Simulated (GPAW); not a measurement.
**Cost against accuracy in the optics of ZnO (zincite)**

Settings are changed, step by step, from a base run on ZnO (zincite).

Calculated with GPAW 26.7.0; DFT, LDA, plane-wave PAW (GPAW data sets), scalar-relativistic, RPA, optical limit.

## (1) Starting point

Symmetry: P6_3mc, No. 186, hexagonal system. The conventional cell has a = 3.249 Å, b = 3.249 Å, c = 5.206 Å, α = 90.00°, β = 90.00°, γ = 120.00°. Zn has 4 O at 1.97 to 1.98 Å nearest. Nearest to O lie 4 Zn at 1.97 to 1.98 Å. Farther neighbours and most contacts between anions are not listed.

Coordinates:

```cif
data_structure
_symmetry_space_group_name_H-M 'P 1'
_symmetry_Int_Tables_number 1
_cell_length_a 3.2493
_cell_length_b 3.2493
_cell_length_c 5.2057
_cell_angle_alpha 90.000
_cell_angle_beta 90.000
_cell_angle_gamma 120.000
_cell_volume 47.60
loop_
_atom_site_label
_atom_site_type_symbol
_atom_site_fract_x
_atom_site_fract_y
_atom_site_fract_z
_atom_site_occupancy
Zn1 Zn 0.66667 0.33333 0.00000 1
Zn2 Zn 0.33333 0.66667 0.50000 1
O3 O 0.33333 0.66667 0.87901 1
O4 O 0.66667 0.33333 0.37901 1
```

## (2) Bands for the response

The response needs many more empty bands than the density does.

This step: DFT, LDA, plane-wave PAW (GPAW data sets), scalar-relativistic, bands at fixed density (GPAW 26.7.0).

The input, nscf.py:

```python
from ase.dft.bandgap import bandgap
from gpaw import GPAW, FermiDirac

calc = GPAW('gs.gpw').fixed_density(kpts={'size': (12, 12, 6), 'gamma': True}, nbands=60, convergence={'bands': 54},
                                    occupations=FermiDirac(0.001), txt='nscf.txt')
print('gap (eV)', bandgap(calc, output=None)[0])
print('direct gap (eV)', bandgap(calc, direct=True, output=None)[0])
print('top band over the Fermi level (eV)', min(calc.get_eigenvalues(kpt=k)[53] for k in range(len(calc.get_ibz_k_points()))) - calc.get_fermi_level())
calc.write('full.gpw', mode='all')
```

On the command line:

```
OMP_NUM_THREADS=1 python nscf.py
```

Numbers of over 12 decimals in the logs are rounded to 6 here.

What it wrote:

```text
Diagonalizing LCAO Hamiltonian
Converting LCAO to pw mode
convergence criteria:
- Maximum integral of absolute [eigenst]ate change: 4e-08 eV^2 / valence electron
maximum number of iterations: 150

SCF iterations
|iter     |      energy | eigst |  dens |
|iter:   1||             | +3.76 |       |
|iter:   2||             | +2.54 |       |
|iter:   3||             | +1.65 |       |
[...]
|iter:  13||             | -6.70 |       |
|iter:  14||             | -7.25 |       |
|iter:  15||             | -7.63c|       |
SCF steps: 15
  __  _  _
 | _ |_)|_||  |
 |__||  | ||/\| - 26.7.0

Versions:
  Python: 3.12.14
  ASE:    3.29.0
  Numpy:  2.5.5
  Scipy:  1.18.1
  Libxc:  7.0.0

Input parameters:
  mode=PW(ecut=500.0),
  convergence={'bands': 54},
  gpts=array([18, 18, 27]),
  kpts=MonkhorstPack(size=(12, 12, 6), gamma=True),
  maxiter=150,
  nbands=60,
  occupations=Occupations(name='fermi-dirac', width=0.001, fixmagmom=False),
  parallel={},
  xc=XC(name='LDA')

--- standard output ---
gap (eV) 0.704953
direct gap (eV) 0.704953
top band over the Fermi level (eV) 41.217358
```

Run time: 3.4 min. Hardware: 1 thread of Arm Neoverse V1, shared host; peak memory 0.29 GiB.

This step gave:

- gap on the k-mesh: 0.7050 eV
- direct gap on the mesh: 0.7050 eV

## (3) Dielectric function, RPA

Transitions between filled and empty bands, summed over the zone, give the optical response, so mesh, band count and broadening shape it.

The induced potential is part of this response.

This step: DFT, LDA, plane-wave PAW (GPAW data sets), scalar-relativistic, RPA, optical limit (GPAW 26.7.0).

The input, df.py:

```python
from gpaw.response.df import DielectricFunction

df = DielectricFunction('full.gpw', frequencies={'type': 'nonlinear', 'domega0': 0.03, 'omega2': 8},
                        ecut=50,
                        eta=0.15,
                        nbands=54,
                        txt='df.txt')
for direction in ['x', 'z']:
    df.get_dielectric_function(xc='RPA', direction=direction, filename=f'df_{direction}.csv')
```

On the command line:

```
OMP_NUM_THREADS=1 python df.py
```

What it wrote:

```text
Using integrator: PointIntegrator
NonLinearFrequencyDescriptor(from 0.000 to 65.973 eV, 499 points)
Nonperiodic BCs:  [False False False]
Using integrator: PointIntegrator
NonLinearFrequencyDescriptor(from 0.000 to 65.973 eV, 499 points)
Nonperiodic BCs:  [False False False]

Calculating chi0 body with:
    Ground state adapter containing:
    Number of spins: 1
    Number of kpoints: 864
    Number of irreducible kpoints: 100
    Number of completely occupied states: 18
    Number of partially occupied states: 18

    Linear response parametrization:
    q_c: [0.0, 0.0, 0.0]
[...]
Calculating chi0 optical extensions with:
    Ground state adapter containing:
    Number of spins: 1
    Number of kpoints: 864
    Number of irreducible kpoints: 100
    Number of completely occupied states: 18
    Number of partially occupied states: 18

    Linear response parametrization:
    Number of frequency points: 499
    Planewave cutoff: 50.0
    Number of bands: 54
    Number of planewaves: 37
    Broadening (eta): 0.15
Integrating chi0 head and wings.

Symmetries of q_c:
    Direct symmetries (Uq -> q): 6
    Indirect symmetries (TUq -> q): 6
In total 12 allowed symmetries.

100 groups of equivalent kpoints. 88.425926% reduction.

Integral kind: spectral function wings
```

Wall time 30 s (1 thread); peak memory 0.26 GiB.

Read-outs, printed or worked out from the files:

- electronic dielectric constant ε∞, mean over x, y and z (by symmetry where fewer were run): 5.876

The Im ε has structure finer than the step of the table below, so its rows give means over 0.5 eV, whole bins alone (the curve runs from 0 to 14.0 eV). Peaks (eV: height): E ∥ x 0.72: 2.30, 1.38: 2.36, 1.84: 2.46, 3.51: 2.13, 4.61: 2.03, 6.87: 3.00, 10.45: 4.03; E ∥ z 1.42: 2.95, 4.56: 2.51, 6.02: 2.99, 6.87: 4.03, 8.15: 2.64, 10.66: 3.54, 11.87: 4.18.

Sum at mesh points, not converged in k; values under the direct gap are tails of Lorentzian lines. Table of Im ε by photon energy; means over each step:

```tsv
photon energy (eV)	E ∥ x	E ∥ z
0.5	1.08	0.733
1.0	1.20	1.35
1.5	1.86	2.03
2.0	1.83	1.79
2.5	1.75	2.04
3.0	1.53	1.51
3.5	1.81	2.06
4.0	1.42	1.36
4.5	1.85	2.14
5.0	1.68	1.73
5.5	2.02	1.86
6.0	2.54	2.69
6.5	2.62	2.61
7.0	2.70	3.40
7.5	2.26	2.21
8.0	2.06	2.37
8.5	2.10	2.39
9.0	2.31	2.47
9.5	3.03	2.29
10.0	3.79	2.22
10.5	3.93	3.19
11.0	3.41	2.98
11.5	3.15	3.23
12.0	3.20	4.00
12.5	3.16	3.85
13.0	2.92	3.56
13.5	3.02	3.56
```

## (4) Scissors of 0.4 eV

A scissors shift moves all empty bands up rigidly, as a cheap stand-in for the quasiparticle correction.

df.py: that of step 3 with these lines changed.

```diff
@@ -6,2 +6,3 @@
                         nbands=54,
+                        eshift=0.4,
                         txt='df.txt')
```

On the command line:

```
OMP_NUM_THREADS=1 python df.py
```

What it wrote:

```text
Using integrator: PointIntegrator
NonLinearFrequencyDescriptor(from 0.000 to 65.973 eV, 499 points)
Nonperiodic BCs:  [False False False]
Using integrator: PointIntegrator
NonLinearFrequencyDescriptor(from 0.000 to 65.973 eV, 499 points)
Nonperiodic BCs:  [False False False]

Calculating chi0 body with:
    Ground state adapter containing:
    Number of spins: 1
    Number of kpoints: 864
    Number of irreducible kpoints: 100
    Number of completely occupied states: 18
    Number of partially occupied states: 18

    Linear response parametrization:
    q_c: [0.0, 0.0, 0.0]
[...]
Calculating chi0 optical extensions with:
    Ground state adapter containing:
    Number of spins: 1
    Number of kpoints: 864
    Number of irreducible kpoints: 100
    Number of completely occupied states: 18
    Number of partially occupied states: 18

    Linear response parametrization:
    Number of frequency points: 499
    Planewave cutoff: 50.0
    Number of bands: 54
    Number of planewaves: 37
    Broadening (eta): 0.15
Integrating chi0 head and wings.

Symmetries of q_c:
    Direct symmetries (Uq -> q): 6
    Indirect symmetries (TUq -> q): 6
In total 12 allowed symmetries.

100 groups of equivalent kpoints. 88.425926% reduction.

Integral kind: spectral function wings
```

Run time: 30 s. Hardware: 1 thread; peak memory 0.26 GiB.

Read-outs, printed or worked out from the files:

| Item | Value |
| --- | --- |
| electronic dielectric constant ε∞, mean over x, y and z (by symmetry where fewer were run) | 5.226 |

The Im ε, E ∥ x has structure finer than the step of the table below, so its rows give means over 0.5 eV, whole bins alone (the curve runs from 0 to 14.0 eV). Peaks (eV: height): base run 0.72: 2.30, 1.38: 2.36, 1.84: 2.46, 3.51: 2.13, 4.61: 2.03, 6.87: 3.00, 10.45: 4.03; scissors of 0.4 eV 1.11: 2.34, 1.77: 2.37, 2.24: 2.47, 3.89: 2.12, 5.03: 2.02, 7.27: 3.00, 10.88: 4.02.

The runs together, line E ∥ x. The Im ε, E ∥ x by photon energy; means over each step:

```tsv
photon energy (eV)	base run	scissors of 0.4 eV
0.5	1.08	0.177
1.0	1.20	1.41
1.5	1.86	1.28
2.0	1.83	1.92
2.5	1.75	1.67
3.0	1.53	1.84
3.5	1.81	1.47
4.0	1.42	1.81
4.5	1.85	1.46
5.0	1.68	1.89
5.5	2.02	1.70
6.0	2.54	2.13
6.5	2.62	2.56
7.0	2.70	2.68
7.5	2.26	2.59
8.0	2.06	2.21
8.5	2.10	2.07
9.0	2.31	2.13
9.5	3.03	2.43
10.0	3.79	3.20
10.5	3.93	3.87
11.0	3.41	3.88
11.5	3.15	3.29
12.0	3.20	3.22
12.5	3.16	3.12
13.0	2.92	3.16
13.5	3.02	2.90
```

ε∞ goes from 5.88 to 5.23, at about the same cost with the bands' step included (this step alone took 30 s, against 30 s).

## (5) Scissors of 0.8 eV

The gap is opened by hand; the transitions move up and the static response falls.

df.py: that of step 4 with these lines changed.

```diff
@@ -6,3 +6,3 @@
                         nbands=54,
-                        eshift=0.4,
+                        eshift=0.8,
                         txt='df.txt')
```

On the command line:

```
OMP_NUM_THREADS=1 python df.py
```

What it wrote:

```text
Using integrator: PointIntegrator
NonLinearFrequencyDescriptor(from 0.000 to 65.973 eV, 499 points)
Nonperiodic BCs:  [False False False]
Using integrator: PointIntegrator
NonLinearFrequencyDescriptor(from 0.000 to 65.973 eV, 499 points)
Nonperiodic BCs:  [False False False]

Calculating chi0 body with:
    Ground state adapter containing:
    Number of spins: 1
    Number of kpoints: 864
    Number of irreducible kpoints: 100
    Number of completely occupied states: 18
    Number of partially occupied states: 18

    Linear response parametrization:
    q_c: [0.0, 0.0, 0.0]
[...]
Calculating chi0 optical extensions with:
    Ground state adapter containing:
    Number of spins: 1
    Number of kpoints: 864
    Number of irreducible kpoints: 100
    Number of completely occupied states: 18
    Number of partially occupied states: 18

    Linear response parametrization:
    Number of frequency points: 499
    Planewave cutoff: 50.0
    Number of bands: 54
    Number of planewaves: 37
    Broadening (eta): 0.15
Integrating chi0 head and wings.

Symmetries of q_c:
    Direct symmetries (Uq -> q): 6
    Indirect symmetries (TUq -> q): 6
In total 12 allowed symmetries.

100 groups of equivalent kpoints. 88.425926% reduction.

Integral kind: spectral function wings
```

Run time: 30 s. Hardware: 1 thread; peak memory 0.26 GiB.

Numbers from this step:

| Property | Result |
| --- | --- |
| electronic dielectric constant ε∞, mean over x, y and z (by symmetry where fewer were run) | 4.807 |
| main peak of Im epsilon, first axis | 11.26 eV |

The Im ε, E ∥ x has structure finer than the step of the table below, so its rows give means over 0.25 eV, whole bins alone (the curve runs from 0 to 14.0 eV). Peaks (eV: height): base run 0.716: 2.30, 1.382: 2.36, 1.840: 2.46, 3.510: 2.13, 4.607: 2.03, 6.875: 3.00, 10.448: 4.03; scissors of 0.8 eV 1.521: 2.32, 2.169: 2.37, 2.663: 2.47, 4.290: 2.12, 5.416: 2.03, 7.670: 3.00, 11.252: 4.03.

The runs together, line E ∥ x. The Im ε, E ∥ x by photon energy; means over each step:

```tsv
photon energy (eV)	base run	scissors of 0.8 eV
0.25	0.216	0.0281
0.50	0.933	0.0634
0.75	1.91	0.121
1.00	0.937	0.251
1.25	1.68	0.749
1.50	1.84	1.99
1.75	2.00	1.06
2.00	1.83	1.44
2.25	1.40	2.02
2.50	1.87	1.82
2.75	1.82	2.04
3.00	1.48	1.40
3.25	1.43	1.82
3.50	2.00	1.84
3.75	1.58	1.60
4.00	1.34	1.37
4.25	1.60	1.94
4.50	1.89	1.70
4.75	1.89	1.34
5.00	1.57	1.55
5.25	1.84	1.83
5.50	1.94	1.94
5.75	2.38	1.60
6.00	2.57	1.78
6.25	2.55	1.91
6.50	2.66	2.29
6.75	2.73	2.57
7.00	2.80	2.55
7.25	2.30	2.65
7.50	2.38	2.67
7.75	2.02	2.88
8.00	2.12	2.36
8.25	2.03	2.39
8.50	2.13	2.06
8.75	2.13	2.11
9.00	2.29	2.04
9.25	2.63	2.11
9.50	3.04	2.13
9.75	3.43	2.24
10.00	3.85	2.56
10.25	3.91	2.98
10.50	3.99	3.34
10.75	3.73	3.81
11.00	3.40	3.90
11.25	3.12	3.99
11.50	3.08	3.81
11.75	3.38	3.48
12.00	3.20	3.17
12.25	3.02	3.06
12.50	3.22	3.34
12.75	3.08	3.27
13.00	2.91	3.02
13.25	2.87	3.20
13.50	3.07	3.12
13.75	2.98	2.95
```

ε∞ goes from 5.88 to 4.81, at about the same cost with the bands' step included (this step alone took 30 s, against 30 s).

## (6) Scissors of 1.2 eV

df.py: that of step 5 with these lines changed.

```diff
@@ -6,3 +6,3 @@
                         nbands=54,
-                        eshift=0.8,
+                        eshift=1.2,
                         txt='df.txt')
```

On the command line:

```
OMP_NUM_THREADS=1 python df.py
```

What it wrote:

```text
Using integrator: PointIntegrator
NonLinearFrequencyDescriptor(from 0.000 to 65.973 eV, 499 points)
Nonperiodic BCs:  [False False False]
Using integrator: PointIntegrator
NonLinearFrequencyDescriptor(from 0.000 to 65.973 eV, 499 points)
Nonperiodic BCs:  [False False False]

Calculating chi0 body with:
    Ground state adapter containing:
    Number of spins: 1
    Number of kpoints: 864
    Number of irreducible kpoints: 100
    Number of completely occupied states: 18
    Number of partially occupied states: 18

    Linear response parametrization:
    q_c: [0.0, 0.0, 0.0]
[...]
Calculating chi0 optical extensions with:
    Ground state adapter containing:
    Number of spins: 1
    Number of kpoints: 864
    Number of irreducible kpoints: 100
    Number of completely occupied states: 18
    Number of partially occupied states: 18

    Linear response parametrization:
    Number of frequency points: 499
    Planewave cutoff: 50.0
    Number of bands: 54
    Number of planewaves: 37
    Broadening (eta): 0.15
Integrating chi0 head and wings.

Symmetries of q_c:
    Direct symmetries (Uq -> q): 6
    Indirect symmetries (TUq -> q): 6
In total 12 allowed symmetries.

100 groups of equivalent kpoints. 88.425926% reduction.

Integral kind: spectral function wings
```

Run time: 30 s. Hardware: 1 thread; peak memory 0.26 GiB.

Read-outs, printed or worked out from the files:

| Item | Value |
| --- | --- |
| electronic dielectric constant ε∞, mean over x, y and z (by symmetry where fewer were run) | 4.502 |
| main peak of Im epsilon, first axis | 11.65 eV |

The Im ε, E ∥ x has structure finer than the step of the table below, so its rows give means over 0.25 eV, whole bins alone (the curve runs from 0 to 14.0 eV). Peaks (eV: height): base run 0.716: 2.30, 1.382: 2.36, 1.840: 2.46, 3.510: 2.13, 4.607: 2.03, 6.875: 3.00, 10.448: 4.03; scissors of 1.2 eV 1.912: 2.35, 2.585: 2.38, 3.058: 2.47, 4.700: 2.13, 5.816: 2.03, 8.087: 3.00, 11.633: 4.03.

The runs together, line E ∥ x. Table of Im ε, E ∥ x by photon energy; means over each step:

```tsv
photon energy (eV)	base run	scissors of 1.2 eV
0.25	0.216	0.0161
0.50	0.933	0.0345
0.75	1.91	0.0588
1.00	0.937	0.0966
1.25	1.68	0.170
1.50	1.84	0.372
1.75	2.00	1.30
2.00	1.83	1.78
2.25	1.40	0.970
2.50	1.87	1.95
2.75	1.82	1.71
3.00	1.48	2.17
3.25	1.43	1.67
3.50	2.00	1.48
3.75	1.58	1.90
4.00	1.34	1.82
4.25	1.60	1.40
4.50	1.89	1.56
4.75	1.89	1.99
5.00	1.57	1.50
5.25	1.84	1.37
5.50	1.94	1.67
5.75	2.38	1.94
6.00	2.57	1.82
6.25	2.55	1.59
6.50	2.66	1.87
6.75	2.73	2.01
7.00	2.80	2.46
7.25	2.30	2.57
7.50	2.38	2.57
7.75	2.02	2.65
8.00	2.12	2.81
8.25	2.03	2.70
8.50	2.13	2.30
8.75	2.13	2.33
9.00	2.29	2.02
9.25	2.63	2.11
9.50	3.04	2.04
9.75	3.43	2.14
10.00	3.85	2.15
10.25	3.91	2.35
10.50	3.99	2.73
10.75	3.73	3.11
11.00	3.40	3.54
11.25	3.12	3.89
11.50	3.08	3.94
11.75	3.38	3.97
12.00	3.20	3.67
12.25	3.02	3.34
12.50	3.22	3.10
12.75	3.08	3.15
13.00	2.91	3.38
13.25	2.87	3.15
13.50	3.07	3.07
13.75	2.98	3.22
```

ε∞ goes from 5.88 to 4.50, at about the same cost with the bands' step included (this step alone took 30 s, against 30 s).

## (7) Scissors of 1.6 eV

df.py: that of step 6 with these lines changed.

```diff
@@ -6,3 +6,3 @@
                         nbands=54,
-                        eshift=1.2,
+                        eshift=1.6,
                         txt='df.txt')
```

On the command line:

```
OMP_NUM_THREADS=1 python df.py
```

What it wrote:

```text
Using integrator: PointIntegrator
NonLinearFrequencyDescriptor(from 0.000 to 65.973 eV, 499 points)
Nonperiodic BCs:  [False False False]
Using integrator: PointIntegrator
NonLinearFrequencyDescriptor(from 0.000 to 65.973 eV, 499 points)
Nonperiodic BCs:  [False False False]

Calculating chi0 body with:
    Ground state adapter containing:
    Number of spins: 1
    Number of kpoints: 864
    Number of irreducible kpoints: 100
    Number of completely occupied states: 18
    Number of partially occupied states: 18

    Linear response parametrization:
    q_c: [0.0, 0.0, 0.0]
[...]
Calculating chi0 optical extensions with:
    Ground state adapter containing:
    Number of spins: 1
    Number of kpoints: 864
    Number of irreducible kpoints: 100
    Number of completely occupied states: 18
    Number of partially occupied states: 18

    Linear response parametrization:
    Number of frequency points: 499
    Planewave cutoff: 50.0
    Number of bands: 54
    Number of planewaves: 37
    Broadening (eta): 0.15
Integrating chi0 head and wings.

Symmetries of q_c:
    Direct symmetries (Uq -> q): 6
    Indirect symmetries (TUq -> q): 6
In total 12 allowed symmetries.

100 groups of equivalent kpoints. 88.425926% reduction.

Integral kind: spectral function wings
```

Elapsed: 30 s, on 1 thread; peak memory 0.26 GiB.

This step gave:

* electronic dielectric constant ε∞, mean over x, y and z (by symmetry where fewer were run): 4.261
* main peak of Im epsilon, first axis: 12.05 eV

[end of part 1 of 2]

[Machine, clock and banner lines and Python warnings are left out of the logs.]

[Logs are printed without paths, hosts, clocks, repeated set-up lines and the standing remarks that a program may print on its own settings, such as how far it seeks lower states.]

[Hosts, paths, dates, database ids (printed as entryN), source tags and the programs' standing remarks are cut or masked in the printed files.]
